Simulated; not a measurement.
# Ca_B-H (0) in a 216-atom cell of BN (F-43m), part 2 of 3

Aim: the structure, spin and electronic states of Ca_B-H in BN (F-43m) with charge 0. The model is a cell of 216 host atoms with 1 Ca put on a site of the host and 1 H added.

Plane-wave PAW DFT, LDA; relaxation and single points of a defect supercell.

So far: The structure; Relaxing the atoms, LDA.

### Step 2. Relaxing the atoms, LDA (continued)

Level of this step: plane-wave PAW DFT, LDA; relaxation of all atoms of a defect supercell.

The steps of the relaxation:

```
step  energy less that of the first step (eV)  largest force component (eV/Å)
   1                                   0.0000                         17.7434
   2                                 -20.8806                          9.6211
   3                                 -28.2723                          4.5269
   4                                 -29.6296                          0.5791
   5                                 -29.6701                          0.0934
   6                                 -29.6718                          0.0279
   7                                 -29.6719                          0.0025
```

The atoms that moved most (Å, from the sites as typed, ahead of the random displacement, the mean shift of all atoms taken out):

```
 atom      dx      dy      dz  length
 N109  -0.299  -0.299   0.299   0.518
 H217  -0.279  -0.279   0.279   0.483
 N118  -0.192   0.213  -0.213   0.358
 N119   0.213   0.213   0.192   0.358
 N112   0.213  -0.192  -0.213   0.358
Ca116  -0.072  -0.072   0.072   0.125
 B106  -0.078  -0.078  -0.034   0.116
 B107   0.034  -0.078   0.078   0.116
```

The largest force component ends at 0.0025 eV/Å, within the tolerance of 0.01 eV/Å. The energy fell by 29.67 eV, counted from the randomly displaced start.

Neighbours of the ideal centre at the end:

```
 atom  distance (Å)
Ca116         0.126
 N119         1.906
 N112         1.907
 N118         1.910
 N109         2.069
 B185         2.592
 B178         2.593
 B115         2.593
 B131         2.595
 B114         2.596
 B186         2.596
 B137         2.597
 B209         2.597
 B139         2.598
 B107         2.642
 B113         2.643
```

Neighbours of the added atoms: H217: N109 0.99, N39 1.66, N86 1.66 Å.

### Step 3. Single point

This run also reports how far each state near the gap is spread.

q0.point/input.yaml reads:

```yaml
crystal:
  checkpoint: "../q0.relax_smeared.run"
  host: checkpoint
basis:
  ecutwfc: 420
  xc_grid: 2
hamiltonian:
  xc: lda
kpoints:
  mp_grid: { grid: [1, 1, 1] }
scf:
  occupations: { method: fermi_dirac, width: 0.01 }
  max_iter: 80
output:
  forces: true
  eigenvalues: true
  charged_corrections:
    epsilon: 4.61
    static_epsilon: 6.79
    defect_position: [0.5, 0.5, 0.666667]
  eigenstates: { localisation: true }
  populations: true
  band_densities: [{ bands: [v1, v1] }, { bands: [c1, c1] }]
  write_density: true
  write_potential: true
  volumetric_format: npy
checkpoint:
  write: "../q0.point.run"
  compress: false
  write_wavefunctions: false
  write_every: 100000
```

The run is started by

```sh
dft run input.yaml --threads 8 --pin off --max-ram 14131MiB --backend cpu --events-out ev --progress --plain --runs-dir out
```

Numbers of over 12 decimals in the logs are rounded to 6 here.

Log:

```text
[...]
Warning: the atoms were moved onto the symmetric positions of the space group found under crystal.symmetry.tolerance 1.0e-5 (fractional; [...]
crystal.checkpoint: the structure is that of <dir>, a `relax` run, at its step 7: its result, under lda at a charge of 0 e; 217 atoms read, 0 with a starting moment; no density is read with it (checkpoint.read); crystal.structure_sha256 for this input is
[...]
Crystal: 217 atoms, lattice volume = 1239.416 Å³
Basis set: ecut = 420 eV, 24207 PW (Γ), exchange–correlation on 144×144×144 points (8 copies of the dense FFT grid, shifted against one another)
Bands: 653, of which v1, the nominal top of the filled ones, is band 436 counted from 1 (435 counted from 0)
Symmetry: 6 space group operations
[...]
k-points: 1
[...]
SCF iter   1: F=—  HF=-58485.446743 eV  |F-HF|=—  |Δ(HF+E_count)|=         —  Δρ=9.24e-3  dr2=1.19e0  ethr=1.77e-3  ⟨swp⟩=7.0  Hψ=3257  notcnv=0  defer=32
[...]
SCF iter   7: F=-58485.096776 eV  HF=-58485.096776 eV  |F-HF|=3.75e-8  |Δ(HF+E_count)|=   9.82e-8  Δρ=3.07e-6  dr2=8.11e-8  ethr=1.15e-11  ⟨swp⟩=19.0  Hψ=6001  notcnv=0
SCF 1 converged in 7 iterations: F = -58485.096776 eV  dr2 = 8.11e-8
[...]
SCF converged after 7 iterations
Free energy (F): -58485.096776 eV
[...]
Internal energy: -58485.096776 eV  (E = F + TS)
E sigma→0 (E₀):  -58485.096776 eV
Fermi energy:    13.934855 eV
[...]
--- Forces (eV/Å), atoms counted from 1 ---
  atom   1  B     -0.00001536     0.00002779     0.00001536
  atom   2  B     -0.00006332    -0.00006332     0.00008884
  [... 106 atoms left out ...]
  atom 109  N      0.00153128     0.00153128    -0.00153128
  [... 2 atoms left out ...]
  atom 112  N     -0.00022786    -0.00049409     0.00022786
  [... 1 atom left out ...]
  atom 114  B     -0.00041180     0.00051120    -0.00013218
  atom 115  B      0.00013218     0.00051120     0.00041180
  atom 116  Ca    -0.00000507    -0.00000507     0.00000507
  [... 1 atom left out ...]
  atom 118  N     -0.00049409    -0.00022786     0.00022786
  atom 119  N     -0.00022786    -0.00022786     0.00049409
  [... 11 atoms left out ...]
  atom 131  B      0.00013218    -0.00041180    -0.00051120
  [... 46 atoms left out ...]
  atom 178  B      0.00051120    -0.00041180    -0.00013218
  [... 6 atoms left out ...]
  atom 185  B      0.00051120     0.00013218     0.00041180
  [... 32 atoms left out ...]
  max |Σ_I F_I| component: 1.29e-5 eV/Å
--- Band table (eV) ---
[...]
--- Löwdin populations: 217 sites ---
  site symbol       q [e]
     0      B      2.7130
     1      B      2.7127
  [... 106 atoms left out ...]
   108      N      5.4675
  [... 2 atoms left out ...]
   111      N      5.5203
  [... 1 atom left out ...]
   113      B      2.7510
   114      B      2.7510
   115     Ca      8.0996
  [... 1 atom left out ...]
   117      N      5.5203
   118      N      5.5203
  [... 11 atoms left out ...]
   130      B      2.7510
  [... 46 atoms left out ...]
   177      B      2.7510
  [... 6 atoms left out ...]
   184      B      2.7510
  [... 32 atoms left out ...]
  spilling = 0.003854 (of n_electrons = 872.000000)
--- Band densities, each state counted as filled ---
  window                                       electrons  max residual (eV)  cut levels
  bands: [v1, v1]                               2.000000             1.7e-9           1
  bands: [c1, c1]                               2.000000             1.3e-4           0
```

It took 20 s on 8 threads of Arm Neoverse V2, shared host; peak memory 2.2 GiB; 2.5 min of CPU time.

States next to the filling edge at the first k-point, on the run's own zero (eigenstates.tsv). The participation number counts the atoms that a state is spread over, of 217; bands count from 0.

```
spin  band  energy (eV)  occupation  participation  largest share on  share
both   430       11.438        2.00          135.6              N118   0.03
both   431       11.438        2.00          135.6              N119   0.03
both   432       11.489        2.00          148.4              N112   0.01
both   433       11.936        2.00           10.6              N112   0.17
both   434       12.084        2.00            8.5              N119   0.24
both   435       12.084        2.00            8.5              N118   0.30
both   436       15.779        0.00          172.0             Ca116   0.02
both   437       15.925        0.00          199.8             Ca116   0.01
both   438       15.925        0.00          199.8             Ca116   0.01
both   439       17.074        0.00          165.7              B113   0.01
both   440       17.074        0.00          165.7              B137   0.01
```

Under LDA at the zone centre alone, the highest filled state is spread over 8 of 217 atoms, and the lowest empty one, 3.70 eV above it, is spread over 172 of 217 atoms.

Löwdin populations of the atoms near the centre, and their excess over far atoms of the same element, which can also hold differences between inequivalent host sites (the log counts sites from 0):

```
 atom  distance from the centre (Å)  electrons  excess
Ca116                          0.13      8.100       -
 N119                          1.91      5.520   0.262
 N112                          1.91      5.520   0.262
 N118                          1.91      5.520   0.262
 N109                          2.07      5.468   0.209
 B185                          2.59      2.751   0.037
 B178                          2.59      2.751   0.037
 B115                          2.59      2.751   0.037
```

Smooth density of the highest filled band in the ac plane at fractional y = 0.500, through the centre, with atoms of B and Ca within 0.45 Å of it.

Ten steps, logarithmic in the rise over the least value, from '_' (0.00 × 1e-2 Å⁻³) to '@' (9.38 × 1e-2 Å⁻³), each cell a mean:
```
________..----..__________________________..__..--::________
________......::----....::..______....__::==--::......______
____________..--++==....::..______..::..--++++--____________
____________..::----....____________......----::____________
______________________..--==::::====--__......______________
______________....__..==****==::++****--__..::..____________
____________________::==++**##==******==____....____________
______________________..--##%%##++----::____________________
______________________..**@@@@%%##++==::____________________
________________..____::++##%%******++--__......____________
______________......__..::----..==++==::..::::..____________
________________..______________::::..__......______________
______________________..________________--====::____________
______________________....________..____--====::____________
________________________________________..::::..::::________
______________________________________________::--....______
______________________________________________....::::::____
__________________________________________________..::..____
....____________________________________________________....
....____________________________________________________....
..::______________________________________________________..
....__....__________________________________________....____
____..::::..______________________________________..::::____
______::::..::..______________________________::::..::..____
```
Columns run along a (10.7 Å), rows up along c (10.7 Å). Atoms in or near the plane, at fractional coordinates: B at (0.00, 0.17), B at (0.16, 0.00), B at (0.00, 0.50), B at (0.16, 0.33), B at (0.00, 0.83), B at (0.17, 0.67), B at (0.33, 0.17), B at (0.50, 0.00), B at (0.33, 0.49), B at (0.50, 0.33), B at (0.33, 0.84), Ca at (0.49, 0.66), B at (0.67, 0.17), B at (0.84, 0.00) and more.

Smooth density of the lowest empty band in the ac plane at fractional y = 0.500, through the centre, with atoms of B and Ca within 0.45 Å of it.

Ten steps, logarithmic in the rise over the least value, from '0' (0.00 × 1e-2 Å⁻³) to '9' (1.11 × 1e-2 Å⁻³), each cell a mean:
```
112454211100135532210003543211
200034443330002555543000244444
420002222454100233345410023344
443100135456410135664542001234
434312577735530578996344124677
335415788614652689996255146776
135527887414788799874255257764
024656875113589987652145456541
112454322331489995210003542111
310023446663477787542000244444
541002346897421455555410023335
554200135799752211235542001244
445303578878762246775343014677
424316899845641678875133046777
124438998623433898752134157765
024547876302334786420134446542
113565321110135532210013553111
200255444431004555542000354443
431023334454101344444200133334
453200124456421012344432100233
434302467744541146774443114677
324304677742441467763254146776
124426776512441677651244267764
024544653201343565420134456541
```
Columns run along a (10.7 Å), rows up along c (10.7 Å). Atoms in or near the plane, at fractional coordinates: B at (0.00, 0.17), B at (0.16, 0.00), B at (0.00, 0.50), B at (0.16, 0.33), B at (0.00, 0.83), B at (0.17, 0.67), B at (0.33, 0.17), B at (0.50, 0.00), B at (0.33, 0.49), B at (0.50, 0.33), B at (0.33, 0.84), Ca at (0.49, 0.66), B at (0.67, 0.17), B at (0.84, 0.00) and more.

Valence density in the ac plane at fractional y = 0.500, through the centre, with atoms of B and Ca within 0.45 Å of it. It is the smooth field of the valence electrons, not physical close to the nuclei.

Values in e/Å³, 13 rows by 16 columns, each cell a mean:
```
0.3 0.5 0.6 0.6 0.4 0.2 0.4 0.6 0.6 0.5 0.3 0.3 0.6 0.6 0.6 0.3
0.6 0.5 0.2 0.3 0.6 0.6 0.6 0.3 0.2 0.5 0.6 0.6 0.4 0.2 0.4 0.6
0.6 0.5 0.2 0.3 0.6 0.6 0.5 0.2 0.1 0.4 0.6 0.6 0.4 0.2 0.4 0.6
0.3 0.5 0.6 0.6 0.4 0.2 0.3 1.7 1.9 0.4 0.2 0.3 0.6 0.6 0.6 0.3
0.2 0.5 0.6 0.6 0.3 0.1 0.5 4.1 4.3 0.6 0.1 0.2 0.6 0.6 0.6 0.2
0.6 0.5 0.4 0.4 0.6 0.5 0.3 0.6 0.6 0.4 0.5 0.6 0.5 0.3 0.5 0.6
0.6 0.4 0.1 0.2 0.6 0.6 0.5 0.2 0.1 0.4 0.6 0.6 0.3 0.1 0.3 0.6
0.4 0.5 0.5 0.5 0.6 0.5 0.5 0.5 0.5 0.6 0.4 0.5 0.5 0.5 0.5 0.5
0.2 0.5 0.6 0.7 0.3 0.1 0.3 0.6 0.6 0.4 0.1 0.2 0.6 0.6 0.6 0.2
0.4 0.6 0.5 0.5 0.5 0.4 0.5 0.5 0.5 0.5 0.4 0.4 0.6 0.5 0.6 0.4
0.6 0.5 0.2 0.2 0.6 0.6 0.6 0.2 0.2 0.5 0.6 0.6 0.3 0.1 0.3 0.6
0.6 0.5 0.3 0.4 0.6 0.6 0.6 0.4 0.3 0.5 0.6 0.6 0.4 0.3 0.5 0.6
0.2 0.5 0.6 0.6 0.3 0.2 0.3 0.6 0.6 0.5 0.2 0.2 0.6 0.6 0.6 0.2
```
Columns run along a (10.7 Å), rows up along c (10.7 Å). Atoms in or near the plane, at fractional coordinates: B at (0.00, 0.17), B at (0.16, 0.00), B at (0.00, 0.50), B at (0.16, 0.33), B at (0.00, 0.83), B at (0.17, 0.67), B at (0.33, 0.17), B at (0.50, 0.00), B at (0.33, 0.49), B at (0.50, 0.33), B at (0.33, 0.84), Ca at (0.49, 0.66), B at (0.67, 0.17), B at (0.84, 0.00) and more.

(Continued in part 3 of 3.)

[Logs are printed without paths, hosts, clocks, repeated set-up lines and the standing remarks that a program may print on its own settings, such as how far it seeks lower states.]

[Hosts, paths, dates, database ids (printed as entryN), source tags and the programs' standing remarks are cut or masked in the printed files.]

[A defect's name tells the site on which it was built; relaxed atoms can leave that site.]

[For some hosts the program warned that the k-mesh of the response run may be too coarse for force constants and the static dielectric constant; such warnings are not shown here.]
